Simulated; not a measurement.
## V_S (0) in a 54-atom cell of CdS (F-43m)

How does the lattice of CdS (F-43m) respond to V_S at charge 0, and which states lie at the filling edge? The model is a cell of 54 host atoms with 1 S taken out.

Program: an electronic-structure code. Level of theory: plane-wave PAW DFT, r2SCAN; relaxation and single points of a defect supercell. Results are calculated unless marked as measured.

### 1. The starting structure

The cell holds 53 atoms: 27 Cd and 26 S. Cell: a = 12.471 Å, b = 12.471 Å, c = 12.471 Å, α = 60.0°, β = 60.0°, γ = 60.0°. It derives from CdS (space group F-43m). Nearest the centre at fractional (0.250, 0.583, 0.583): Cd16 at 2.55 Å, Cd32 at 2.55 Å, Cd28 at 2.55 Å, Cd34 at 2.55 Å, S11 at 4.16 Å, S25 at 4.16 Å, S6 at 4.16 Å, S8 at 4.16 Å.

Coordinates:

```xyz
53
Lattice="0.0000 8.8180 8.8180 8.8180 0.0000 8.8180 8.8180 8.8180 0.0000" Properties=species:S:1:pos:R:3 pbc="T T T"
Cd    0.0000    0.0000    0.0000
S     4.4090    4.4090    4.4090
Cd    2.9393    2.9393    0.0000
S     7.3484    7.3484    4.4090
Cd    5.8787    5.8787    0.0000
S    10.2877   10.2877    4.4090
Cd    2.9393    0.0000    2.9393
S     7.3484    4.4090    7.3484
Cd    5.8787    2.9393    2.9393
Cd    8.8180    5.8787    2.9393
S    13.2270   10.2877    7.3484
Cd    5.8787    0.0000    5.8787
S    10.2877    4.4090   10.2877
Cd    8.8180    2.9393    5.8787
S    13.2270    7.3484   10.2877
Cd   11.7574    5.8787    5.8787
S    16.1664   10.2877   10.2877
Cd    0.0000    2.9393    2.9393
S     4.4090    7.3484    7.3484
Cd    2.9393    5.8787    2.9393
S     7.3484   10.2877    7.3484
Cd    5.8787    8.8180    2.9393
S    10.2877   13.2270    7.3484
Cd    2.9393    2.9393    5.8787
S     7.3484    7.3484   10.2877
Cd    5.8787    5.8787    5.8787
S    10.2877   10.2877   10.2877
Cd    8.8180    8.8180    5.8787
S    13.2270   13.2270   10.2877
Cd    5.8787    2.9393    8.8180
S    10.2877    7.3484   13.2270
Cd    8.8180    5.8787    8.8180
S    13.2270   10.2877   13.2270
Cd   11.7574    8.8180    8.8180
S    16.1664   13.2270   13.2270
Cd    0.0000    5.8787    5.8787
S     4.4090   10.2877   10.2877
Cd    2.9393    8.8180    5.8787
S     7.3484   13.2270   10.2877
Cd    5.8787   11.7574    5.8787
S    10.2877   16.1664   10.2877
Cd    2.9393    5.8787    8.8180
S     7.3484   10.2877   13.2270
Cd    5.8787    8.8180    8.8180
S    10.2877   13.2270   13.2270
Cd    8.8180   11.7574    8.8180
S    13.2270   16.1664   13.2270
Cd    5.8787    5.8787   11.7574
S    10.2877   10.2877   16.1664
Cd    8.8180    8.8180   11.7574
S    13.2270   13.2270   16.1664
Cd   11.7574   11.7574   11.7574
S    16.1664   16.1664   16.1664
```

Known beforehand: the electronic dielectric constant, 6.49, and the static one, 10.34, computed on the host (DFPT, PBEsol, on the r2SCAN cell), and a cell off the functional's own equilibrium shifts the ionic part.

The cell's shortest repeat is 12.5 Å.

### 2. Relaxation, r2SCAN

Random displacements of about 0.05 Å break the site symmetry at the start, so that the relaxation can reach a distorted minimum if there is one. Forces are taken at one point at (¼, ¼, ¼).

q0.relax/input.yaml

```yaml
crystal:
  lattice:
    - [0.0, 2.93934313, 2.93934313]
    - [2.93934313, 0.0, 2.93934313]
    - [2.93934313, 2.93934313, 0.0]
  atoms:
    - { symbol: Cd, position: [0.0, 0.0, 0.0] }
    - { symbol: S, position: [0.75, 0.75, 0.75] }
  supercell: [3, 3, 3]
  defects: [{ vacancy: 9 }]
basis:
  ecutwfc: 500
  xc_grid: 2
hamiltonian:
  xc: r2scan
  pseudopotentials: { kind: paw, paw: { folder: soft_1 } }
kpoints:
  mp_grid: { grid: [1, 1, 1], shift: [0.25, 0.25, 0.25] }
scf:
  occupations: { method: fixed }
  max_iter: 80
output:
  forces: true
  charged_corrections: { epsilon: 6.49, static_epsilon: 10.34 }
relax:
  f_tol: 0.02
  max_steps: 80
  random_displacement: { amplitude: 0.05, seed: 3628 }
checkpoint:
  write: "../q0.relax.run"
  compress: false
  write_wavefunctions: true
  write_every: 100000
```

Run with:

```
$ dft run input.yaml --threads 6 --pin off --max-ram 37683MiB --backend cuda --events-out ev --progress --plain --runs-dir out
```

Numbers of over 12 decimals in the logs are rounded to 6 here.

What it wrote:

```text
[... repeated set-up lines and file paths are left out, and long positions are rounded to six places ...]
Engine: dft, x86_64-unknown-linux-gnu
Pseudopotentials: kind: paw
Pseudopotential: Cd, paw, valence charge 20, recommended cutoff 500 eV (meta_gga), soft_1/Cd.paw
Pseudopotential: S, paw, valence charge 6, recommended cutoff 500 eV (meta_gga), soft_1/S.paw
Functional definition: r2SCAN
  parameter k0 = 0.174
  parameter k1 = 0.065
  parameter a1 = 4.9479
  exchange = r2scan_x(k0 = k0, k1 = k1, a1 = a1)
  correlation = r2scan_c
device memory: the entry about to start is reckoned to put 6.4 GiB on a device that reports 78.6 GiB free
GPU FFT provider: cuFFT
GPU libraries: cuBLAS 13.8.2, cuFFT 12.4.0, cuSOLVER 12.3.4
Crystal: 53 atoms, lattice volume = 1371.338 Å³
Basis set: ecut = 500 eV, 34717 PW (Γ), exchange–correlation on 192×192×192 points (8 copies of the dense FFT grid, shifted against one another)
Bands: 418, of which v1, the nominal top of the filled ones, is band 348 counted from 1 (347 counted from 0)
Symmetry: 1 space group operations
k-points: 1
Non-local potential: Cd, projectors of the file, l = 0: 3, l = 1: 2, l = 2: 2, l = 3: 1
Non-local potential: S, projectors of the file, l = 0: 2, l = 1: 2, l = 2: 1
PAW form: soft (Blöchl's): semilocal exchange-correlation on the pseudo side does not see the compensation charge
PAW frozen core: Cd, regenerated for the run's functional (the file was generated under x = pbe(κ = 0.804, μ = 0.219515), c = pbe(β = 0.066725))
PAW frozen core: S, regenerated for the run's functional (the file was generated under x = pbe(κ = 0.804, μ = 0.219515), c = pbe(β = 0.066725))
PAW one-centre angular grid: Cd, 590 points (default); XC on 160 Gauss nodes
PAW one-centre angular grid: S, 302 points (default); XC on 160 Gauss nodes
Initial density: superposition of atomic densities (chi_scale 0.1, normalization cell, long waves kept (reshape's long-wave potential 0.15 eV rms))
Initial wavefunctions: pseudopotential atomic-orbital guess
GPU buffer pool allocated for 884736 grid points (all kernels)
GPU transforms: local potential: pruned to the plane-wave sphere, on 90×90×90; band sums: pruned to the plane-wave sphere, on 96×96×96
Functional: x = r2scan, c = r2scan; τ floored in thin density (d = 2e-4 eV/Å³)
iter 1 solved again at ethr=1.54e-3 eV; its pass at ethr=3.10e-3 eV (dr2=1.07e1 eV) is discarded
SCF iter   1: F=—  HF=-246831.707686 eV  |F-HF|=—  |Δ(HF+E_count)|=         —  Δρ=3.07e-2  dr2=1.07e1  dr2_τ=4.47e-1  ethr=1.54e-3  ⟨swp⟩=1.0  Hψ=1661  notcnv=0  defer=66
preconditioner: auto → Resta (q_TF=auto, 2.437 Å⁻¹)  ε∞=4.2  [insulator: Δε(μ)=1.358 eV  Ē_g=12.232 eV  n_scr=330 (ndim 8)  ℏωp=22.0 eV  f_vac=0.087  ε∞_Penn≈4.2]
SCF iter   2: F=—  HF=-246831.338774 eV  |F-HF|=—  |Δ(HF+E_count)|=   3.69e-1  Δρ=1.56e-2  dr2=2.78e0  dr2_τ=2.35e-1  ethr=1.54e-3  ⟨swp⟩=3.0  Hψ=703  notcnv=0  defer=67
SCF iter   3: F=—  HF=-246831.957932 eV  |F-HF|=—  |Δ(HF+E_count)|=   6.19e-1  Δρ=4.85e-3  dr2=3.10e-1  dr2_τ=5.97e-3  ethr=4.00e-4  ⟨swp⟩=3.0  Hψ=434  notcnv=0  defer=68
SCF iter   4: F=—  HF=-246832.006141 eV  |F-HF|=—  |Δ(HF+E_count)|=   4.82e-2  Δρ=9.87e-4  dr2=1.58e-2  dr2_τ=6.58e-4  ethr=4.46e-5  ⟨swp⟩=3.0  Hψ=833  notcnv=0  defer=68
SCF iter   5: F=—  HF=-246831.984919 eV  |F-HF|=—  |Δ(HF+E_count)|=   2.12e-2  Δρ=2.44e-4  dr2=1.26e-3  dr2_τ=6.75e-5  ethr=2.27e-6  ⟨swp⟩=2.0  Hψ=594  notcnv=0  defer=68
SCF iter   6: F=—  HF=-246832.005188 eV  |F-HF|=—  |Δ(HF+E_count)|=   2.03e-2  Δρ=5.72e-5  dr2=5.73e-5  dr2_τ=4.60e-6  ethr=1.82e-7  ⟨swp⟩=2.0  Hψ=573  notcnv=0  defer=68
SCF iter   7: F=-246832.005208 eV  HF=-246832.005208 eV  |F-HF|=4.93e-7  |Δ(HF+E_count)|=   2.04e-5  Δρ=2.07e-5  dr2=5.85e-6  dr2_τ=3.71e-7  ethr=1.44e-9  ⟨swp⟩=4.0  Hψ=1358  notcnv=0
SCF 1 converged in 7 iterations: F = -246832.005208 eV  dr2 = 5.85e-6
  greatest PAW one-centre occupation: 1.002 electrons in one spin orbital (limit 2), on the Cd atom at site 15 (counted from 0), in its partial waves of l = 0
relax step   1: F+E_penalty+E_count = -246832.00520797 eV  Δ(F+E_penalty+E_count) = +0.000e0 eV  max|allowed force component| = 5.908e-1 eV/Å  Δτ_max = 0.0000 Å  (7 SCF iters, dr2 threshold 1.00e-5 eV, accepted)
[... the SCF cycles and remarks between the steps are left out from here to the last step ...]
relax step   2: F+E_penalty+E_count = -246832.67386521 eV  Δ(F+E_penalty+E_count) = -6.687e-1 eV  max|allowed force component| = 2.614e-1 eV/Å  Δτ_max = 0.1921 Å  (7 SCF iters, dr2 threshold 2.18e-5 eV, accepted)
relax step   3: F+E_penalty+E_count = -246832.82607544 eV  Δ(F+E_penalty+E_count) = -1.522e-1 eV  max|allowed force component| = 5.313e-2 eV/Å  Δτ_max = 0.1948 Å  (7 SCF iters, dr2 threshold 4.27e-6 eV, accepted)
SCF iter   1: F=—  HF=-246832.667578 eV  |F-HF|=—  |Δ(HF+E_count)|=         —  Δρ=9.44e-4  dr2=7.79e-3  dr2_τ=2.62e-1  ethr=1.22e-5  ⟨swp⟩=5.0  Hψ=1032  notcnv=0  defer=68
SCF iter   2: F=—  HF=-246832.812791 eV  |F-HF|=—  |Δ(HF+E_count)|=   1.45e-1  Δρ=4.28e-4  dr2=1.27e-3  dr2_τ=2.04e-4  ethr=1.12e-6  ⟨swp⟩=3.0  Hψ=895  notcnv=0  defer=68
SCF iter   3: F=—  HF=-246832.822673 eV  |F-HF|=—  |Δ(HF+E_count)|=   9.88e-3  Δρ=2.52e-4  dr2=5.16e-4  dr2_τ=4.86e-5  ethr=1.82e-7  ⟨swp⟩=2.0  Hψ=377  notcnv=0  defer=68
SCF iter   4: F=—  HF=-246832.813212 eV  |F-HF|=—  |Δ(HF+E_count)|=   9.46e-3  Δρ=3.69e-5  dr2=2.43e-5  dr2_τ=1.23e-6  ethr=7.42e-8  ⟨swp⟩=2.0  Hψ=699  notcnv=0  defer=66
SCF iter   5: F=—  HF=-246832.831721 eV  |F-HF|=—  |Δ(HF+E_count)|=   1.85e-2  Δρ=1.39e-5  dr2=2.65e-6  dr2_τ=6.95e-8  ethr=3.49e-9  ⟨swp⟩=2.0  Hψ=620  notcnv=0  defer=66
SCF iter   6: F=—  HF=-246832.831721 eV  |F-HF|=—  |Δ(HF+E_count)|=   7.98e-7  Δρ=4.64e-6  dr2=3.08e-7  dr2_τ=1.92e-8  ethr=3.81e-10  ⟨swp⟩=2.0  Hψ=670  notcnv=0  defer=66
SCF iter   7: F=-246832.831721 eV  HF=-246832.831721 eV  |F-HF|=5.53e-10  |Δ(HF+E_count)|=   2.74e-9  Δρ=1.29e-6  dr2=3.24e-8  dr2_τ=1.30e-9  ethr=1.44e-11  ⟨swp⟩=4.0  Hψ=1357  notcnv=0
SCF 4 converged in 7 iterations: F = -246832.831721 eV  dr2 = 3.24e-8
relax step   4: F+E_penalty+E_count = -246832.83172145 eV  Δ(F+E_penalty+E_count) = -5.646e-3 eV  max|allowed force component| = 1.749e-2 eV/Å  Δτ_max = 0.0196 Å  (7 SCF iters, accepted)
NSCF: frozen V_eff on 1 k-points
the band table was solved once a step of the walk had ended and its energy, with any forces and stress, was formed, with the checks that follow a solve (2271 applications of the Hamiltonian). They found nothing against the state; [...]
iter 1 solved again at ethr=4.66e-12 eV; its pass at ethr=3.10e-3 eV (dr2=3.25e-8 eV) is discarded
SCF iter   1: F=—  HF=-246832.831721 eV  |F-HF|=—  |Δ(HF+E_count)|=         —  Δρ=1.29e-6  dr2=3.24e-8  dr2_τ=1.29e-9  ethr=4.66e-12  ⟨swp⟩=2.0  Hψ=1509  notcnv=0
SCF iter   2: F=-246832.831721 eV  HF=-246832.831721 eV  |F-HF|=3.78e-9  |Δ(HF+E_count)|=   3.75e-9  Δρ=7.28e-7  dr2=1.23e-8  dr2_τ=2.29e-10  ethr=4.65e-12  ⟨swp⟩=3.0  Hψ=1103  notcnv=0
SCF 5 converged in 2 iterations: F = -246832.831721 eV  dr2 = 1.23e-8
NSCF: frozen V_eff on 1 k-points
the band table was solved once a step of the walk had ended and its energy, with any forces and stress, was formed, with the checks that follow a solve (1649 applications of the Hamiltonian). They found nothing against the state; [...]
SCF converged after 2 iterations
Free energy (F): -246832.831721 eV
Harris-Foulkes:  -246832.831721 eV  (|F-HF|=3.78e-9)
Internal energy: -246832.831721 eV  (E = F + TS)
E sigma→0 (E₀):  -246832.831721 eV
Fermi energy:    6.113418 eV
--- Per-component energies (eV) ---
  E_band       = -14698.465874
  E_kinetic    = 14619.971608
  E_local      = -110194.802856  (includes V_loc(G=0)·N_el)
  E_nonlocal   = 4173.712633
  E_hartree    = 50126.897355
  E_xc         = -6183.474046
  E_vxc        = -8147.828439  (∫ρ·V_xc dr)
  E_paw        = -127336.740736  (= ΣΔE_a)
  E_vpaw       = -15913.740106  (= ΣTr[D̂ρ^β])
  E_aug_tail   = 0.000375  (compensation charges beyond the density's cutoff)
  E_vtau       = 510.428356  (kinetic-family band-sum trace: ∫τ·v_τ [+ j·A + Jᵃ·Aᵃ] dr)
  E_ewald      = -72020.293472
  E_core_change = -18.102583  (= ΣΔE_core)
  E_smearing   = -0.000000  (= −TS)
  E_closure    = -0.000000  (closes the sum)
  Σ components = -246832.831721   (vs F -246832.831721, Δ=0.00e0)
--- Forces (eV/Å), atoms counted from 1 ---
  atom   1  Cd     0.01153792    -0.00823848    -0.01106183
  atom   2  S     -0.00880861     0.00933218    -0.00016423
  [... 3 atoms left out ...]
  atom   6  S     -0.00947381    -0.00660075    -0.00412324
  [... 4 atoms left out ...]
  atom  11  S     -0.00714213     0.01062872     0.00843845
  [... 3 atoms left out ...]
  atom  15  S     -0.00120304     0.00051062    -0.00275993
  atom  16  Cd     0.00625416     0.00149538     0.00275419
  [... 11 atoms left out ...]
  atom  28  Cd    -0.00861742     0.00699192    -0.00575596
  [... 3 atoms left out ...]
  atom  32  Cd    -0.00914378    -0.00022044     0.00209663
  [... 1 atom left out ...]
  atom  34  Cd     0.00714324     0.00909343     0.00887530
  [... 10 atoms left out ...]
  atom  45  S     -0.00344619    -0.00427722    -0.00567892
  [... 1 atom left out ...]
  atom  47  S      0.00828022    -0.00990601     0.01397217
  [... 3 atoms left out ...]
  atom  51  S      0.00855351     0.00839634    -0.00962134
  [... 2 atoms left out ...]
  max |Σ_I F_I| component: 1.47e-3 eV/Å
--- Band table (eV) ---
  k-point 0: bands = ["-98.2189", "-98.1766", "-98.1639", "-98.1549", [... 410 left out ...] "13.8424", "13.8812", "13.8856", "13.9004"]
--- Relaxed structure (4 steps of the walk, 4 accepted, 0 SCFs on fresh bases) ---
  F+E_penalty+E_count = -246832.83172145 eV   max|allowed force component| = 1.749e-2 eV/Å
  atoms:
    - { symbol: Cd, position: [-0.000169, 0.000402, -0.000612] }
    - { symbol: S, position: [0.250965, 0.249983, 0.250002] }
    [... 3 atoms left out ...]
    - { symbol: S, position: [0.251884, 0.255843, 0.907900] }
    [... 4 atoms left out ...]
    - { symbol: S, position: [0.251588, 0.584808, 0.909419] }
    [... 3 atoms left out ...]
    - { symbol: S, position: [0.251438, 0.909302, 0.584960] }
    - { symbol: Cd, position: [0.031069, 0.655990, 0.656473] }
    [... 11 atoms left out ...]
    - { symbol: Cd, position: [0.320139, 0.373929, 0.653246] }
    [... 3 atoms left out ...]
    - { symbol: Cd, position: [0.321713, 0.654547, 0.369639] }
    [... 1 atom left out ...]
    - { symbol: Cd, position: [0.322974, 0.655326, 0.655631] }
    [... 10 atoms left out ...]
    - { symbol: S, position: [0.920811, 0.585424, 0.584910] }
    [... 1 atom left out ...]
    - { symbol: S, position: [0.921023, 0.584527, 0.909941] }
    [... 3 atoms left out ...]
    - { symbol: S, position: [0.920954, 0.909627, 0.584826] }
    [... 2 atoms left out ...]
```

Wall time 8.3 s (1 × NVIDIA H100 80GB HBM3 with 6 threads of AMD EPYC 7R13 (Zen 3), shared host); peak memory 2.3 GiB.

Step by step:

| step | energy less that of the first step (eV) | largest force component (eV/Å) |
| --- | --- | --- |
| 1 | 0.0000 | 0.5908 |
| 2 | -0.6687 | 0.2614 |
| 3 | -0.8209 | 0.0531 |
| 4 | -0.8265 | 0.0175 |

The atoms that moved most (Å, from the sites as typed, ahead of the random displacement, the mean shift of all atoms taken out):

| atom | dx | dy | dz | length |
| --- | --- | --- | --- | --- |
| Cd28 | 0.237 | -0.234 | 0.239 | 0.410 |
| Cd32 | 0.210 | 0.218 | -0.212 | 0.370 |
| Cd34 | -0.200 | -0.188 | -0.194 | 0.336 |
| Cd16 | -0.187 | 0.185 | 0.177 | 0.317 |
| S4 | 0.065 | 0.039 | 0.070 | 0.104 |
| S8 | 0.063 | 0.062 | 0.033 | 0.094 |
| S6 | -0.029 | -0.060 | 0.065 | 0.093 |
| S21 | 0.064 | -0.057 | -0.031 | 0.092 |

The largest force component ends at 0.0175 eV/Å, within the tolerance of 0.02 eV/Å. The energy fell by 0.83 eV, counted from the randomly displaced start.

The atoms nearest to the centre after the run:

| atom | distance (Å) |
| --- | --- |
| Cd28 | 2.132 |
| Cd32 | 2.176 |
| Cd34 | 2.212 |
| Cd16 | 2.229 |
| S4 | 4.057 |
| S6 | 4.066 |
| S8 | 4.067 |
| S21 | 4.069 |
| S13 | 4.076 |
| S25 | 4.077 |
| S45 | 4.082 |
| S15 | 4.084 |
| S11 | 4.086 |
| S51 | 4.086 |
| S47 | 4.088 |
| S27 | 4.088 |

[end of part 1 of 2]

[Logs are printed without paths, hosts, clocks, repeated set-up lines and the standing remarks that a program may print on its own settings, such as how far it seeks lower states.]

[Hosts, paths, dates, database ids (printed as entryN), source tags and the programs' standing remarks are cut or masked in the printed files.]

[A defect's name tells the site on which it was built; relaxed atoms can leave that site.]

[For some hosts the program warned that the k-mesh of the response run may be too coarse for force constants and the static dielectric constant; such warnings are not shown here.]
